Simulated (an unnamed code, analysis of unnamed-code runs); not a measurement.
# Charge state +1 of Al_i (6-fold void) in AlN (F-43m), part 2 of 2

How does the lattice of AlN (F-43m) respond to Al_i (6-fold void) at charge +1, and which states lie at the filling edge? The model is a cell of 54 host atoms with 1 Al put in.

unnamed code; plane-wave PAW DFT, PBE; relaxation and single points of a defect supercell at fixed charge in a uniform background.

So far: The starting structure; Relaxing the atoms, PBE.

## (3) Single point

Level of this step: plane-wave PAW DFT, PBE; single point of a charged defect supercell on the structure relaxed with PBE; PAW set soft_1 (unnamed code).

Defect states can disperse in a cell of this size, so the energy is taken again at a 2×2×2 shifted mesh, on the relaxed structure. This run also reports how far each state near the gap is spread.

The sampling is now a 2×2×2 shifted mesh.

qp1.point/input.yaml

```yaml
crystal:
  checkpoint: "../qp1.relax_smeared.run"
  host: checkpoint
total_charge: 1
basis:
  ecutwfc: 420
  xc_grid: 2
hamiltonian:
  xc: pbe
  pseudopotentials: { kind: paw, paw: { folder: soft_1 } }
kpoints:
  mp_grid: { grid: [2, 2, 2], shift: [0.5, 0.5, 0.5] }
scf:
  occupations: { method: fermi_dirac, width: 0.01 }
  max_iter: 60
output:
  forces: true
  eigenvalues: true
  charged_corrections:
    epsilon: 4.64
    static_epsilon: 8.51
    defect_position: [0.875, 0.208333, 0.208333]
  eigenstates: { localisation: true }
  populations: true
  band_densities: [{ bands: [v1, v1] }, { bands: [c1, c1] }]
  write_density: true
  write_potential: true
  volumetric_format: npy
checkpoint:
  read: "../qp1.relax_smeared.run"
  write: "../qp1.point.run"
  compress: false
  write_wavefunctions: false
  write_every: 100000
```

Command:

```
$ dft run input.yaml --threads 4 --pin off --max-ram 7536MiB --backend cpu --events-out ev --progress --plain --runs-dir out
```

Numbers of over 12 decimals in the logs are rounded to 6 here.

Log:

```text
[...]
Warning: the atoms were moved onto the symmetric positions of the space group found under crystal.symmetry.tolerance 1.0e-5 (fractional; [...]
Warning: crystal.symmetry: narrowed to the stabiliser of the k-point mesh — unitary ops 4 → 2; [...]
Warning: checkpoint.read: the run can stay near the saved state's solution: 52 site(s) moved relative to the saved geometry (max |Δs| = 5.711e-6 fractional); [...]
crystal.checkpoint: the structure is that of <dir>, a `relax` run, at its step 12: its result, under pbe at a charge of 1 e; 55 atoms read, 0 with a starting moment; crystal.structure_sha256 for this input is
[...]
Crystal: 55 atoms, lattice volume = 575.972 Å³
Basis set: ecut = 420 eV, 11191 PW (Γ), exchange–correlation on 128×128×128 points (8 copies of the dense FFT grid, shifted against one another)
Bands: 164, of which v1, the nominal top of the filled ones, is band 109 counted from 1 (108 counted from 0)
Symmetry: 2 space group operations
k-points: 3 of 8 (time reversal used)
[...]
iter 1 solved again at ethr=3.57e-4 eV; its pass at ethr=3.10e-3 eV (dr2=7.77e-1 eV) is discarded
[...]
SCF iter  10: F=-25494.058460 eV  HF=-25494.058460 eV  |F-HF|=9.05e-9  |Δ(HF+E_count)|=   2.69e-8  Δρ=6.73e-7  dr2=1.25e-8  ethr=4.59e-11  ⟨swp⟩=6.7  Hψ=2246  notcnv=0
SCF 1 converged in 10 iterations: F = -25494.058460 eV  dr2 = 1.25e-8
[...]
SCF converged after 10 iterations
Free energy (F): -25494.058460 eV
[...]
Internal energy: -25494.051453 eV  (E = F + TS)
E sigma→0 (E₀):  -25494.054956 eV
Entropy (-TS):   -0.007008 eV (-0.127 meV/atom)
Fermi energy:    11.046091 eV
[...]
--- Forces (eV/Å), atoms counted from 1 ---
  atom   1  Al     0.07527448    -0.00833345    -0.00806867
  atom   2  N     -0.18172382     0.20793163     0.20887219
  atom   3  Al    -0.02970438    -0.00806493    -0.02974281
  [... 3 atoms left out ...]
  atom   7  Al    -0.02985781    -0.02985781    -0.00800953
  [... 1 atom left out ...]
  atom   9  Al     0.00989586     0.00989586     0.00854389
  [... 28 atoms left out ...]
  atom  38  N     -0.20104150    -0.20104150    -0.20013666
  [... 1 atom left out ...]
  atom  40  N      0.20825418     0.20825418    -0.18114917
  [... 3 atoms left out ...]
  atom  44  N      0.20793163    -0.18172382     0.20887219
  atom  45  Al    -0.00806493    -0.02970438    -0.02974281
  atom  46  N     -0.07217839     0.07250984     0.07212020
  [... 8 atoms left out ...]
  atom  55  Al    -0.03205196    -0.03205196    -0.03193334
  max |Σ_I F_I| component: 3.19e-6 eV/Å
--- Charged-cell corrections in eV (Makov–Payne, q = +1.000 e, ε = 4.640 of the electrons, 8.510 with the ions) ---
[...]
E_corr1          = +0.538654  (monopole, q²α_M/2εL)
  F Makov-Payne    = n/a  (the rows are of the electrons' constant alone; dft place-levels tells what screens the charge)
[...]
--- Band table (eV) ---
[...]
[... further k-points left out ...]
--- Löwdin populations: 55 sites ---
  site symbol       q [e]
     0     Al      1.9414
     1      N      5.9392
     2     Al      1.9427
  [... 3 atoms left out ...]
     6     Al      1.9427
  [... 1 atom left out ...]
     8     Al      1.9275
  [... 28 atoms left out ...]
    37      N      5.9341
  [... 1 atom left out ...]
    39      N      5.9392
  [... 3 atoms left out ...]
    43      N      5.9392
    44     Al      1.9427
    45      N      5.9950
  [... 8 atoms left out ...]
    54     Al      2.0706
  spilling = 0.008561 (of n_electrons = 218.000000)
--- Band densities, each state counted as filled ---
  window                                       electrons  max residual (eV)  cut levels
  bands: [v1, v1]                               2.000000             6.9e-9           1
  bands: [c1, c1]                               2.000000             1.8e-4           1
```

Run time: 11 s. Hardware: 4 threads of Intel Xeon 6975P-C (Granite Rapids), shared host; peak memory 1.6 GiB.

In the SCF lines HF is the Harris–Foulkes energy and dr2 the Hartree energy of the density residual, in eV; the loop may stop once dr2 is under the threshold and the program's other checks hold. Hψ counts applications of the Hamiltonian.

Under PBE at a 2×2×2 shifted mesh the largest force component on this structure is 0.21 eV/Å, so it isn't at rest in these settings.

States next to the filling edge at the first k-point, on the run's own zero (eigenstates.tsv). The participation number counts the atoms that a state is spread over, of 55; bands count from 0.

```tsv
spin	band	energy (eV)	occupation	participation	largest share on	share
both	104	6.642	2.00	24.8	N36	0.10
both	105	6.642	2.00	24.8	N36	0.10
both	106	6.898	2.00	19.9	N18	0.11
both	107	6.898	2.00	19.8	N34	0.12
both	108	11.046	1.00	46.7	Al55	0.04
both	109	11.046	1.00	46.7	Al39	0.04
both	110	11.108	0.00	46.8	N2	0.04
both	111	11.211	0.00	46.6	Al1	0.04
both	112	11.809	0.00	42.7	Al7	0.05
both	113	11.809	0.00	42.7	Al41	0.05
both	114	12.012	0.00	49.4	Al55	0.04
```

Löwdin populations of the atoms near the centre, and their excess over far atoms of the same element, which can also hold differences between inequivalent host sites (the log counts sites from 0):

```tsv
atom	distance from the centre (Å)	electrons	excess
Al55	0.93	2.071	0.119
N44	1.74	5.939	-0.048
N40	1.75	5.939	-0.048
N2	1.76	5.939	-0.048
Al45	2.04	1.943	-0.009
Al7	2.04	1.943	-0.009
Al3	2.05	1.943	-0.009
N38	2.76	5.934	-0.053
```

Electrostatic potential energy in the ac plane at fractional y = 0.208, through the centre, with atoms of Al within 0.45 Å of it. With pseudopotentials it is smooth inside the atoms' cores, unlike the true potential.

Ten even steps from '_' (-1 eV) to '@' (12 eV), each cell a mean:
```
##**++****##%%%%##**++++**##%%####****++**##########
%%%%%%####%%%%%%%%%%%%%%%%%%%%%%########%%%%%%%%%%%%
%%@@@@@@@@%%%%%%%%%%@@@@@@@@@@%%%%%%%%%%@@@@@@%%%%%%
%%%%@@@@@@@@%%%%##%%@@@@@@@@@@%%%%##%%@@@@@@@@@@%%%%
**##%%@@@@@@%%##****##@@@@@@@@%%##**##%%@@@@@@@@%%**
--==**%%@@@@%%##==--==##@@@@@@%%**----++%%@@@@@@##++
::__--**%%@@%%##==....==##@@@@%%**--__::**%%@@@@%%++
==..::++##%%%%%%**--..--**%%%%%%##++::::==##%%%%%%##
##++++**##%%%%%%##**++++**##%%%%%%##**++**##%%%%%%%%
%%%%%%%%%%%%%%%%%%%%%%%%%%%%%%%%%%%%%%%%%%%%%%%%%%%%
%%@@@@@@@@@@%%%%%%%%@@@@@@@@%%%%##%%%%@@@@@@@@%%%%%%
%%%%@@@@@@@@%%%%##%%@@@@@@@@@@%%####%%@@@@@@@@@@%%##
**##%%@@@@@@%%##****##@@@@@@@@%%******##@@@@@@@@%%**
--==**%%@@@@%%##==--==##@@@@@@%%**====**%%@@@@@@##++
::__--**%%@@%%##==....++##@@@@%%##==--==**%%@@@@%%++
==::::++##%%%%%%**--..==**%%%%%%##**====++##%%%%%%##
##++++**##%%%%%%##**++++##%%%%%%%%**++--==**##%%%%%%
%%%%%%%%%%%%%%%%%%%%%%%%%%%%%%%%##**--____..==**%%%%
%%@@@@@@@@@@%%%%%%%%@@@@@@@@@@%%##**..________--**%%
%%@@@@@@@@@@%%%%%%%%@@@@@@@@@@%%%%**::__..**..__==##
**##%%@@@@@@%%##****##@@@@@@@@%%##**==____**--__..++
==++**%%@@@@%%##==--==##@@@@@@%%**++==--__________==
==--==**%%%%%%##==....==##%%%%%%**==----==..____::==
++==--++##%%%%##**--..--**%%%%%%**++--==++**++==++**
```
Columns run along a (9.3 Å; values clipped at the 3rd and 97th percentile), rows up along c (9.3 Å). Atoms in or near the plane, at fractional coordinates: Al at (0.83, 0.17).

Valence density in the ac plane at fractional y = 0.208, through the centre, with atoms of Al within 0.45 Å of it. It is the smooth field of the valence electrons, not physical close to the nuclei.

Ten even steps from '0' (0.06 e/Å³) to '9' (0.63 e/Å³), each cell a mean:
```
23431000124421000134321001
01111000001110000001110000
00000000000000000000000000
00000001110000001100000001
32000002331000012321000012
65310002575200013664100014
89630002599520013798410014
58741001368631001478520002
24531000124421000134420000
01111000001110000011110000
00000000000000000000000000
10000001110000001100000001
32100002331000012321000013
76310013575200013564100014
89731002599510002698310013
58741001368631001489620002
23431000124421000257631000
01111000001110000124431000
00000000000000000112211100
10000001100000001222001221
32000002331000002343100244
86310002575200013687421247
99620002599520002699632236
68741001368631001478631113
```
Columns run along a (9.3 Å), rows up along c (9.3 Å). Atoms in or near the plane, at fractional coordinates: Al at (0.83, 0.17).

From the caveats of place-levels on the PBE run of this state at a 2×2×2 shifted mesh, each cut to its opening words:

- charge +1: how wide its charge is, is not read beside other atoms or cores, and a band state would take no correction
- charge +1: its alignment with the host at atomic sites is doubtful: the mean over the far sites moves by -0.0891 eV from their farther parts to their nearer, more than [...]
- charge +1: the host's ions (past the first shell or, of a walk that freed a part, those that it held) aren't shown at rest: they stand up to 0.231 Å off their sites, 3.65 [...]

## (4) Outcome

```json
{
  "charge": "+1",
  "total moment": "none, the run has no spin polarisation",
  "energy gained in the first finished relaxation of this state as set up": "10.75 eV, from the start as set up",
  "largest displacement from the places given at the start": "0.94 Å",
  "neighbours of Al55": "N 1.82, N 1.82, N 1.82, N 1.82, Al 2.43, Al 2.43, Al 2.43, Al 2.43, Al 2.43, Al 2.43 Å",
  "states at the filling edge": "filled in part"
}
```

At charge +1 the cell relaxes by 10.75 eV from its start (a figure that depends in part on that start) in its first finished relaxation; after the last one (PBE) atoms stand up to 0.94 Å from the places given at the start. place-levels (PBE) holds charge +1 at 0 μB (lowest) and 2 μB (0.52 eV over the lowest), and puts (+1/0) at 3.73 eV (with band filling) above the valence top, with a gap of 3.31 eV. The energy fell by 10.752 eV from the randomly displaced start; against the sites as typed, Al55 ends farthest off, by 0.94 Å, once the mean shift is taken out. Al55 ends 0.93 Å from where it was put, so the defect's name tells the start alone. Against a neutral run at the same places, place-levels reads the difference in charge as wide (2.46 Å where it is widest against the cell, wide from 1.32 Å); the carrier so read can be that of either run. Under PBE at a 2×2×2 shifted mesh, some levels at the filling edge are filled in part, under a smearing of 0.01 eV. What this leaves open: PBE makes the gap too small and tends to spread out bound carriers; force components of up to 0.21 eV/Å remain in a run at the final settings.

[Logs are printed without paths, hosts, clocks, repeated set-up lines and the standing remarks that a program may print on its own settings, such as how far it seeks lower states.]

[Hosts, paths, dates, database ids (printed as entryN), source tags and the programs' standing remarks are cut or masked in the printed files.]

[A defect's name tells the site on which it was built; relaxed atoms can leave that site.]

[For some hosts the program warned that the k-mesh of the response run may be too coarse for force constants and the static dielectric constant; such warnings are not shown here.]
